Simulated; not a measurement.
## Be (Im-3m, 1 atom in the cell): phonons up a ladder of methods

Which level is worth its cost for the vibrations of Be (Im-3m, 1 atom in the cell)?

Method: DFT PBEsol, scalar-relativistic, plane waves, PAW, in the first sound run; inputs show where later runs differ.

This is not the structure that Be takes at ambient pressure and room temperature (hexagonal, No. 194); it is a model or a phase of other conditions.

## (1) The starting structure

The structure is cubic, space group Im-3m (No. 229). The conventional cell has a = 2.506 Å, b = 2.506 Å, c = 2.506 Å, α = 90.00°, β = 90.00°, γ = 90.00°. Be has 8 Be at 2.17 Å nearest.

As a file:

```cif
data_structure
_symmetry_space_group_name_H-M 'Im-3m'
_symmetry_Int_Tables_number 229
_cell_length_a 2.5062
_cell_length_b 2.5062
_cell_length_c 2.5062
_cell_angle_alpha 90.000
_cell_angle_beta 90.000
_cell_angle_gamma 90.000
_cell_volume 15.74
loop_
_atom_site_label
_atom_site_type_symbol
_atom_site_symmetry_multiplicity
_atom_site_Wyckoff_symbol
_atom_site_fract_x
_atom_site_fract_y
_atom_site_fract_z
_atom_site_occupancy
Be1 Be 2 a 0.00000 0.00000 0.00000 1
```

## (2) Bringing the structure to rest

Harmonic phonons are second derivatives at a point where the forces vanish, and they are wanted at zero stress, so atoms and cell are relaxed first.

input.yaml reads:

```yaml
crystal:
  lattice:
    - [-1.2531209513, 1.2531209513, 1.2531209513]
    - [1.2531209513, -1.2531209513, 1.2531209513]
    - [1.2531209513, 1.2531209513, -1.2531209513]
  atoms:
    - { symbol: Be, position: [0.0, 0.0, 0.0] }
kpoints:
  mp_grid: { grid: [20, 20, 20] }
hamiltonian:
  xc: pbesol
scf:
  occupations: { method: gaussian, width: 0.1 }
output:
  forces: true
  stress: true
  eigenvalues: true
relax:
  adjacent_minimum: "off"
  f_tol: 0.005
  max_steps: 80
  cell: { stress_tol: 0.05 }
```

The run is started by

```bash
$ dft run input.yaml --threads 4 --pin off --max-ram 7168MiB --backend cpu --events-out ev --progress --plain --runs-dir out
```

Numbers of over 12 decimals in the logs are rounded to 6 here.

The log of the run:

```text
Engine: dft, x86_64-unknown-linux-gnu
Pseudopotentials: kind: paw
Pseudopotential: Be, paw, valence charge 2, recommended cutoff 420 eV (normal), Be.paw
Functional definition: PBEsol
  exchange = pbesol_x
  correlation = pbesol_c
Crystal: 1 atoms, lattice volume = 7.871 Å³
Basis set: ecut = 420 eV, 141 PW (Γ), exchange–correlation on 30×30×30 points (8 copies of the dense FFT grid, shifted against one another)
Bands: 5, of which v1, the nominal top of the filled ones, is band 1 counted from 1 (0 counted from 0)
Symmetry: 48 space group operations
Space group: Im-3m (ITA 229), of the structure as read, at distance tolerance 2.0e-5 Å
k-points: 256 of 8000
Non-local potential: Be, projectors of the file, l = 0: 2, l = 1: 2, l = 2: 1
PAW form: soft (Blöchl's): semilocal exchange-correlation on the pseudo side does not see the compensation charge
PAW frozen core: Be, regenerated for the run's functional, and the local potential with it (the file was generated under x = pbe(κ = 0.804, μ = 0.219515), c = pbe(β = 0.066725))
PAW one-centre angular grid: Be, 110 points (default); XC on 64 Gauss nodes
Initial density: superposition of atomic densities (neutral atoms: chi_scale 0, normalization atom), corrected by the library's trained network
Initial wavefunctions: pseudopotential atomic-orbital guess
Functional: x = pbesol(κ = 0.804, μ = 0.123457), c = pbesol(β = 0.046)
SCF iter   1: F=—  HF=-90.252508 eV  |F-HF|=—  |Δ(HF+E_count)|=         —  Δρ=6.50e-4  dr2=1.77e-5  ethr=1.77e-3  ⟨swp⟩=4.6  Hψ=11810  notcnv=0
preconditioner: auto → none  [metal: Δε(μ)=0.036 eV  Ē_g=18.932 eV  σ=0.100 eV  W_gap=0.20  n_scr=0 (ndim 8)  ℏωp=18.7 eV  f_vac=0.000  D(μ)=0.16/eV (n_scr^D=0)]
SCF iter   2: F=—  HF=-90.252507 eV  |F-HF|=—  |Δ(HF+E_count)|=   4.79e-7  Δρ=3.02e-4  dr2=3.62e-6  ethr=8.84e-7  ⟨swp⟩=1.9  Hψ=3552  notcnv=0
iter 3 did not close the SCF: its close was put off for the readings that it lacked (scf_convergence_deferred on its scf_iter line)
SCF iter   3: F=-90.252486 eV  HF=-90.252486 eV  |F-HF|=3.10e-9  |Δ(HF+E_count)|=   2.06e-5  Δρ=1.57e-5  dr2=1.19e-8  ethr=1.81e-7  ⟨swp⟩=2.0  Hψ=1623  notcnv=0
iter 4 did not close the SCF: its close was put off for the readings that it lacked (scf_convergence_deferred on its scf_iter line)
SCF iter   4: F=-90.252486 eV  HF=-90.252486 eV  |F-HF|=8.81e-11  |Δ(HF+E_count)|=   2.94e-9  Δρ=1.05e-6  dr2=3.42e-11  ethr=5.97e-10  ⟨swp⟩=1.0  Hψ=1368  notcnv=0
iter 5 did not close the SCF: its close was put off for the readings that it lacked (scf_convergence_deferred on its scf_iter line)
SCF iter   5: F=-90.252486 eV  HF=-90.252486 eV  |F-HF|=3.13e-13  |Δ(HF+E_count)|=  8.34e-11  Δρ=1.72e-7  dr2=5.38e-13  ethr=1.71e-12  ⟨swp⟩=2.0  Hψ=1626  notcnv=0
SCF iter   6: F=-90.252486 eV  HF=-90.252486 eV  |F-HF|=1.42e-14  |Δ(HF+E_count)|=  3.41e-13  Δρ=2.59e-9  dr2=1.44e-16  ethr=1.00e-12  ⟨swp⟩=1.0  Hψ=3160  notcnv=0
SCF 1 converged in 6 iterations: F = -90.252486 eV  dr2 = 1.44e-16
  greatest PAW one-centre occupation: 0.348 electrons in one spin orbital (limit 2), on the Be atom at site 0 (counted from 0), in its partial waves of l = 0
relax step   1: F+E_penalty+E_count = -90.25248644 eV  Δ(F+E_penalty+E_count) = +0.000e0 eV  max|allowed force component| = 0.000e0 eV/Å  Δτ_max = 0.0000 Å  P = -1.972 GPa  Ω = 7.871 Å³  (6 SCF iters, dr2 threshold 1.00e-7 eV, accepted)
Crystal: 1 atoms, lattice volume = 7.804 Å³
Initial density: handed on by an earlier stage of this run
Initial wavefunctions: those handed on with the density
iter 1 solved again at ethr=2.92e-8 eV; its pass at ethr=3.10e-3 eV (dr2=5.83e-7 eV) is discarded
SCF iter   1: F=—  HF=-90.253071 eV  |F-HF|=—  |Δ(HF+E_count)|=         —  Δρ=1.75e-4  dr2=5.87e-7  ethr=2.92e-8  ⟨swp⟩=2.5  Hψ=13163  notcnv=0
preconditioner: auto → none  [metal: Δε(μ)=0.036 eV  Ē_g=19.046 eV  σ=0.100 eV  W_gap=0.20  n_scr=0 (ndim 8)  ℏωp=18.8 eV  f_vac=0.000  D(μ)=0.16/eV (n_scr^D=0)]
SCF iter   2: F=—  HF=-90.253108 eV  |F-HF|=—  |Δ(HF+E_count)|=   3.71e-5  Δρ=8.85e-5  dr2=1.48e-7  ethr=2.92e-8  ⟨swp⟩=1.0  Hψ=1280  notcnv=0
SCF iter   3: F=-90.253108 eV  HF=-90.253108 eV  |F-HF|=1.12e-11  |Δ(HF+E_count)|=   5.25e-9  Δρ=7.45e-7  dr2=1.31e-11  ethr=5.00e-9  ⟨swp⟩=4.0  Hψ=6469  notcnv=0
SCF 2 converged in 3 iterations: F = -90.253108 eV  dr2 = 1.31e-11
  greatest PAW one-centre occupation: 0.350 electrons in one spin orbital (limit 2), on the Be atom at site 0 (counted from 0), in its partial waves of l = 0
relax step   2: F+E_penalty+E_count = -90.25310809 eV  Δ(F+E_penalty+E_count) = -6.216e-4 eV  max|allowed force component| = 0.000e0 eV/Å  Δτ_max = 0.0000 Å  P = -0.933 GPa  Ω = 7.804 Å³  energy of the carried Pulay correction = +8.862e-6 eV  (3 SCF iters, dr2 threshold 1.00e-7 eV, accepted)
Crystal: 1 atoms, lattice volume = 7.744 Å³
iter 1 solved again at ethr=2.30e-8 eV; its pass at ethr=3.10e-3 eV (dr2=4.60e-7 eV) is discarded
SCF iter   1: F=—  HF=-90.253250 eV  |F-HF|=—  |Δ(HF+E_count)|=         —  Δρ=1.58e-4  dr2=4.63e-7  ethr=2.30e-8  ⟨swp⟩=2.5  Hψ=13156  notcnv=0
preconditioner: auto → none  [metal: Δε(μ)=0.036 eV  Ē_g=19.150 eV  σ=0.100 eV  W_gap=0.20  n_scr=0 (ndim 8)  ℏωp=18.9 eV  f_vac=0.000  D(μ)=0.16/eV (n_scr^D=0)]
SCF iter   2: F=—  HF=-90.253287 eV  |F-HF|=—  |Δ(HF+E_count)|=   3.69e-5  Δρ=7.95e-5  dr2=1.18e-7  ethr=2.30e-8  ⟨swp⟩=1.0  Hψ=1280  notcnv=0
SCF iter   3: F=-90.253287 eV  HF=-90.253287 eV  |F-HF|=8.11e-12  |Δ(HF+E_count)|=   8.87e-9  Δρ=6.71e-7  dr2=1.14e-11  ethr=5.00e-9  ⟨swp⟩=3.9  Hψ=6336  notcnv=0
SCF 3 converged in 3 iterations: F = -90.253287 eV  dr2 = 1.14e-11
  greatest PAW one-centre occupation: 0.352 electrons in one spin orbital (limit 2), on the Be atom at site 0 (counted from 0), in its partial waves of l = 0
relax step   3: F+E_penalty+E_count = -90.25328687 eV  Δ(F+E_penalty+E_count) = -1.788e-4 eV  max|allowed force component| = 0.000e0 eV/Å  Δτ_max = 0.0000 Å  P = +0.018 GPa  Ω = 7.744 Å³  energy of the carried Pulay correction = +1.675e-5 eV  (3 SCF iters, dr2 threshold 1.00e-7 eV, accepted)
Initial wavefunctions: pseudopotential atomic-orbital guess (no wavefunctions were taken with the density)
iter 1 solved again at ethr=1.23e-10 eV; its pass at ethr=3.10e-3 eV (dr2=2.47e-9 eV) is discarded
SCF iter   1: F=—  HF=-90.253234 eV  |F-HF|=—  |Δ(HF+E_count)|=         —  Δρ=9.84e-6  dr2=7.07e-10  ethr=1.23e-10  ⟨swp⟩=3.2  Hψ=16122  notcnv=0
SCF iter   2: F=—  HF=-90.253271 eV  |F-HF|=—  |Δ(HF+E_count)|=   3.69e-5  Δρ=4.81e-6  dr2=1.74e-10  ethr=3.53e-11  ⟨swp⟩=2.0  Hψ=1537  notcnv=0
SCF iter   3: F=-90.253271 eV  HF=-90.253271 eV  |F-HF|=7.11e-14  |Δ(HF+E_count)|=  3.66e-10  Δρ=3.67e-7  dr2=3.87e-12  ethr=1.00e-12  ⟨swp⟩=2.7  Hψ=3760  notcnv=0
SCF 4 converged in 3 iterations: F = -90.253271 eV  dr2 = 3.87e-12
relax step   4: F+E_penalty+E_count = -90.25327113 eV  Δ(F+E_penalty+E_count) = +1.574e-5 eV  max|allowed force component| = 0.000e0 eV/Å  Δτ_max = 0.0000 Å  P = +0.013 GPa  Ω = 7.744 Å³  stress off target by 1.30e-2 GPa  SCF on the basis re-selected at this cell (its energy is not comparable with the rows above)  (3 SCF iters)
basis re-selected at this cell: Δ(F+E_penalty+E_count) = +1.574e-5 eV, ΔP = -0.005 GPa vs the last step (what re-selecting the basis moved, of the pressure what is left beyond the Pulay correction that the steps carried, after the strain that the cell walked since its last selection, with what the two solves' SCF thresholds leave and, on support functions, any second-order correction that the steps lacked; it is no measure of the basis error at this ecutwfc). This SCF's stress stands 1.30e-2 GPa from its target on what of the cell is left free (relax.cell.stress_tol is 5.00e-2 GPa) and its largest allowed force component is 0.00e0 eV/Å (relax.f_tol is 5.00e-3 eV/Å): [rest of the remark cut]
SCF converged after 3 iterations
Free energy (F): -90.253271 eV
Harris-Foulkes:  -90.253271 eV  (|F-HF|=7.11e-14)
Internal energy: -90.252491 eV  (E = F + TS)
E sigma→0 (E₀):  -90.252881 eV
Entropy (-TS):   -0.000780 eV (-0.780 meV/atom)
Fermi energy:    9.151568 eV
--- Per-component energies (eV) ---
  E_band       = 6.449614
  E_kinetic    = 21.445745
  E_local      = 3.036908  (includes V_loc(G=0)·N_el)
  E_nonlocal   = 4.306289
  E_hartree    = 0.021009
  E_xc         = -19.805983
  E_vxc        = -21.028009  (∫ρ·V_xc dr)
  E_paw        = -57.220157  (= ΣΔE_a)
  E_vpaw       = -1.353336  (= ΣTr[D̂ρ^β])
  E_aug_tail   = -0.000001  (compensation charges beyond the density's cutoff)
  E_ewald      = -42.045833
  E_core_change = 0.009531  (= ΣΔE_core)
  E_smearing   = -0.000780  (= −TS)
  E_closure    = 0.000000  (closes the sum)
  Σ components = -90.253271   (vs F -90.253271, Δ=0.00e0)
--- Forces (eV/Å), atoms counted from 1 ---
  atom   1  Be     0.00000000     0.00000000     0.00000000
  max |Σ_I F_I| component: 5.39e-33 eV/Å
--- Stress (GPa, compression-positive) ---
        0.012994       0.000000      -0.000000
        0.000000       0.012994      -0.000000
       -0.000000       0.000000       0.012994
  P = ⅓ Tr σ = 0.0130 GPa (0.130 kbar)
--- Band table (eV; the first three rows and the last of 256) ---
  k-point 0: bands = ["-3.1491", "28.7697", "28.7697", "28.7697", "40.1103"]
  k-point 1: bands = ["-3.0611", "28.3292", "28.4038", "28.6642", "38.9101"]
  k-point 2: bands = ["-2.7973", "26.9737", "27.4920", "28.3550", "36.8603"]
  k-point 255: bands = ["13.1640", "13.1640", "13.1640", "19.0436", "19.0436"]
--- Relaxed structure (3 steps of the walk, 3 accepted, 1 SCFs on fresh bases) ---
  F+E_penalty+E_count = -90.25327113 eV   max|allowed force component| = 0.000e0 eV/Å   (the final SCF, on the basis selected at the relaxed cell)
  cell:  # Å, volume = 7.7442 Å³
    - [-1.246346, 1.246346, 1.246346]
    - [1.246346, -1.246346, 1.246346]
    - [1.246346, 1.246346, -1.246346]
  atoms:
    - { symbol: Be, position: [0.0, 0.0, 0.0] }
```

The job ended after 1.8 s (4 threads of AMD EPYC 9R14 (Zen 4), shared host; peak memory 0.34 GiB; 3.7 s of CPU time).

Relaxation path:

```
step  energy less that of the first step (eV)  largest force component (eV/Å)  pressure (GPa)  volume (Å³)
   1                                   0.0000                          0.0000           -1.97         7.87
   2                                  -0.0006                          0.0000           -0.93         7.80
   3                                  -0.0008                          0.0000            0.02         7.74
  4*                                  -0.0008                          0.0000            0.01         7.74
```

Relaxation steps marked * repeat the geometry before them on a plane-wave basis chosen anew for their cell, so energy and pressure can jump there.

```
conventional cell, symmetrised  before  after  change
                         a (Å)   2.506  2.493  -0.5 %
                         b (Å)   2.506  2.493  -0.5 %
                         c (Å)   2.506  2.493  -0.5 %
              volume (Å³/atom)    7.87   7.74  -1.6 %
```

Final coordinates:

```cif
data_structure
_symmetry_space_group_name_H-M 'P 1'
_symmetry_Int_Tables_number 1
_cell_length_a 2.1587
_cell_length_b 2.1587
_cell_length_c 2.1587
_cell_angle_alpha 109.471
_cell_angle_beta 109.471
_cell_angle_gamma 109.471
_cell_volume 7.74
loop_
_atom_site_label
_atom_site_type_symbol
_atom_site_fract_x
_atom_site_fract_y
_atom_site_fract_z
_atom_site_occupancy
Be1 Be 0.00000 0.00000 0.00000 1
```

Numbers from this step:

```
pressure          : 0.01299 GPa
volume per atom   : 7.744 Å³
gap on the k-mesh : 0 eV
```

In this step the volume went from 7.87 to 7.74 Å³/atom.

## (3) Tight relaxation

Phonons need a cell at rest on their own settings, so the relaxation is repeated with tight tolerances on forces and stress on the k mesh and occupations of the first response run.

input.yaml, the sections that differ from step 2:

```yaml
crystal:
  lattice:
    - [-1.2463463771, 1.2463463771, 1.2463463771]
    - [1.2463463771, -1.2463463771, 1.2463463771]
    - [1.2463463771, 1.2463463771, -1.2463463771]
  atoms:
    - { symbol: Be, position: [0.0, 0.0, 0.0] }
scf:
  occupations: { method: methfessel_paxton, width: 0.15 }
relax:
  adjacent_minimum: "off"
  f_tol: 0.001
  max_steps: 60
  cell: { stress_tol: 0.01 }
# kpoints, hamiltonian, output: as in step 2
```

The log of the run:

```text
[...]
Crystal: 1 atoms, lattice volume = 7.744 Å³
Basis set: ecut = 420 eV, 141 PW (Γ), exchange–correlation on 30×30×30 points (8 copies of the dense FFT grid, shifted against one another)
Bands: 5, of which v1, the nominal top of the filled ones, is band 1 counted from 1 (0 counted from 0)
Symmetry: 48 space group operations
[...]
k-points: 256 of 8000
[...]
P = ⅓ Tr σ = 0.0065 GPa (0.065 kbar)
--- Band table (eV; the first three rows and the last of 256) ---
[...]
--- Relaxed structure (1 steps of the walk, 1 accepted, 1 SCFs on fresh bases) ---
[...]
cell:  # Å, volume = 7.7442 Å³
    - [-1.2463463771, 1.2463463771, 1.2463463771]
    - [1.2463463771, -1.2463463771, 1.2463463771]
    - [1.2463463771, 1.2463463771, -1.2463463771]
  atoms:
    - { symbol: Be, position: [0.0, 0.0, 0.0] }
[key lines of the parts left out:]
SCF converged after 4 iterations
Free energy (F): -90.252991 eV
Fermi energy:    9.154965 eV
```

Wall time 1.1 s (4 threads); peak memory 0.34 GiB; 2 s of CPU time.

Little changed from the start: no atom moved by 0.005 Å and no cell edge by 0.1 %.

Numbers from this step:

```yaml
pressure: 0.006476 GPa
```

The forces vanish by symmetry and the pressure is 0.006 GPa, within the tolerances set. The cell now holds 7.74 Å³/atom.

## (4) Phonons at this level, cutoff 420 eV, level PBEsol, PAW

Phonons at the base level, against which the other rungs are read.

input.yaml, the sections that differ from step 3:

```yaml
output:
  eigenvalues: true
phonons:
  method: dfpt
  qmesh: [4, 4, 4]
  temperatures: { t_max: 1000, t_step: 50 }
  qpath:
    path:
      - [[0.0, 0.0, 0.0], [0.5, -0.5, 0.5], [0.0, 0.0, 0.5], [0.0, 0.0, 0.0], [0.25, 0.25, 0.25], [0.5, -0.5, 0.5]]
      - [[0.25, 0.25, 0.25], [0.0, 0.0, 0.5]]
    npoints: 10
# crystal, kpoints, hamiltonian, scf: as in step 3
# relax: removed
```

The log of the run:

```text
[...]
Crystal: 1 atoms, lattice volume = 7.744 Å³
Basis set: ecut = 420 eV, 141 PW (Γ), exchange–correlation on 30×30×30 points (8 copies of the dense FFT grid, shifted against one another)
Bands: 5, of which v1, the nominal top of the filled ones, is band 1 counted from 1 (0 counted from 0)
Symmetry: 48 space group operations
k-points: 256 of 8000
[...]
SCF iter   1: F=—  HF=-90.253054 eV  |F-HF|=—  |Δ(HF+E_count)|=         —  Δρ=6.49e-4  dr2=1.66e-5  ethr=1.77e-3  ⟨swp⟩=4.5  Hψ=11701  notcnv=0
[...]
SCF iter   5: F=-90.252991 eV  HF=-90.252991 eV  |F-HF|=2.84e-13  |Δ(HF+E_count)|=  8.11e-11  S|Δr|=    0.00e0  Δρ=1.77e-7  dr2=5.86e-13  ethr=1.00e-12  ⟨swp⟩=3.9  Hψ=2611  notcnv=0
SCF 1 converged in 5 iterations: F = -90.252991 eV  dr2 = 5.86e-13
[...]
NSCF: frozen V_eff on 256 k-points
[...]
DFPT response loops at q = (0, 0, 0) (fractional): preconditioner auto → Kerker (q_TF=auto, 2.177 Å⁻¹) (partly filled bands, converged f_vac=0.000); β = 1.00, the filter's whole step (`scf.mixing.beta` (0.50) is not read by the response loops under this deck's `scf.mixing.preconditioner`; to damp them name `kerker` or `kerker_dos`, under which they read `scf.mixing.beta`, and type it under 1.00, their step now; both keys bind the ground state too); Broyden in place of MSR1
[...]
SCF converged after 5 iterations
[...]
Free energy (F): -90.252991 eV
[...]
Internal energy: -90.252725 eV  (E = F + TS)
E sigma→0 (E₀):  -90.252925 eV
Entropy (-TS):   -0.000266 eV (-0.266 meV/atom)
Fermi energy:    9.154965 eV
[...]
--- Band table (eV; the first three rows and the last of 256) ---
[...]
--- Phonons (Γ-DFPT): 1 representative perturbation + reference (Σ response iterations 3) ---
  ASR residual: 1.589e-5 → 0.000e0 eV/Å²; symmetrization residual: 2.479e-16 eV/Å²
  ASR residual per site (eV/Å²): 1.59e-5
  Γ frequencies (cm⁻¹): 0.00 0.00 0.00
--- Phonons (arbitrary-q DFPT): 8 irreducible q on the 4×4×4 mesh ---
  q = [0.0000, 0.0000, 0.0000] (star 1, of the zone-centre solve; hermiticity 1.73e-12, symmetrization 1.48e-11): -0.00 0.00 0.00
  q = [0.0000, 0.0000, 0.2500] (star 12, 2 solved perturbations in 6410 linear systems a pass and spin channel, the states on 4200 of 8000 k-point pairs; hermiticity 1.15e-16, symmetrization 2.47e-15): 83.83 441.51 495.82
[...]
q = [0.2500, 0.2500, 0.2500] (star 2, 1 solved perturbation on 1116 of 8000 k-point pairs; hermiticity 4.05e-15, symmetrization 7.34e-15): 441.66 441.66 441.66
[...]
sum rule: each row above includes the acoustic sum rule's correction from the zone centre's row sums; it moved no ω² by more than (0.69 cm⁻¹)²
  mesh force constants: q→R imaginary residual 0.00e0; ASR residual 1.589e-5 → 0.000e0 eV/Å²; symmetrization residual 8.882e-15 eV/Å²
  interpolated dispersion: 62 rows × 3 modes
  density of states and harmonic sums: on the 36×36×36 q-mesh, interpolated from the force constants of a 4×4×4 supercell (no non-analytic term)
  largest difference from the sums on the solved wave vectors: F 1.33e-2 eV, S 2.37e-5 and C_V 1.08e-5 eV/K
  zero-point energy: 0.088764 eV/cell   skipped modes (ω ≤ 0): 34, of them read as no rigid motion or as one in doubt: 31 (1.968e-2 modes/cell left out, lowest -104.36 cm⁻¹)   left out of the sums: 6.58e-3 of the cell's modes: C_V's classical limit lies that fraction below 3 k_B per atom; for a crystal, a wire or a layer, F and S can be off by more, and a phonons.interpolated_qmesh denser along its periods is the remedy for the sampling
```

Wall time 32 s (4 threads); peak memory 1.1 GiB; 81 s of CPU time.

Numbers from this step:

* sum-rule residual before enforcement: 1.59e-5 eV/Å²
* lowest frequency on the path: -104.4 cm⁻¹
* highest frequency on the path or at a solved wavevector: 678.2 cm⁻¹
* lowest mode on the q mesh (acoustic modes at Γ apart): -104.4 cm⁻¹

Interpolated from a 4×4×4 q mesh, rough between the solved points. Phonon branches along the path, in cm⁻¹:

```
    point  branch 1  branch 2  branch 3
        Γ         0         0         0
  halfway       491       507       507
        H       671       671       671
  halfway       518       635       678
        N      -104       605       677
  halfway        84       442       496
        Γ         0         0         0
  halfway       274       274       634
        P       442       442       442
  halfway       522       618       618
        H       671       671       671
jump to P       442       442       442
  halfway       221       541       606
        N      -104       605       677
```

The phonon branches as a text plot (rows in cm⁻¹):

```
    662 |         **************            **         ****    **
    629 |        *     ****                *         ** *     *
    597 |                  **** *             *     *  *       **
    564 |       *       *      *          *        *  *      **
    531 |                *      *              *     *      *
    499 |     **                 *                *         **
    466 |                                        *  *      *
    434 |    *            *      **      *      *  *       *
    401 |    *                                 * *         *
    368 |   *                     *           *   *
    336 |                          *         *
    303 |   *                           *   *               *
    271 |  *                       *       *                 *
    238 |                           *     *
    205 |  *               *        *    *
    173 |                                                     *
    140 | *                            **
    108 | *                       *  *
     75 |                   *    * **  *
     42 |                            *
     10 |*                            *
    -23 |                                                      *
    -55 |                       *
    -88 |                    ***                                *
         Γ           H       N        Γ         P        H|P    N
```

Acoustic zeros apart, the lowest mode solved is imaginary, 104.4i cm⁻¹, so the energy falls along it.

[end of part 1 of 3]

[Logs are printed without paths, hosts, clocks, repeated set-up lines and the standing remarks that a program may print on its own settings, such as how far it seeks lower states.]

[Hosts, paths, dates, database ids (printed as entryN), source tags and the programs' standing remarks are cut or masked in the printed files.]
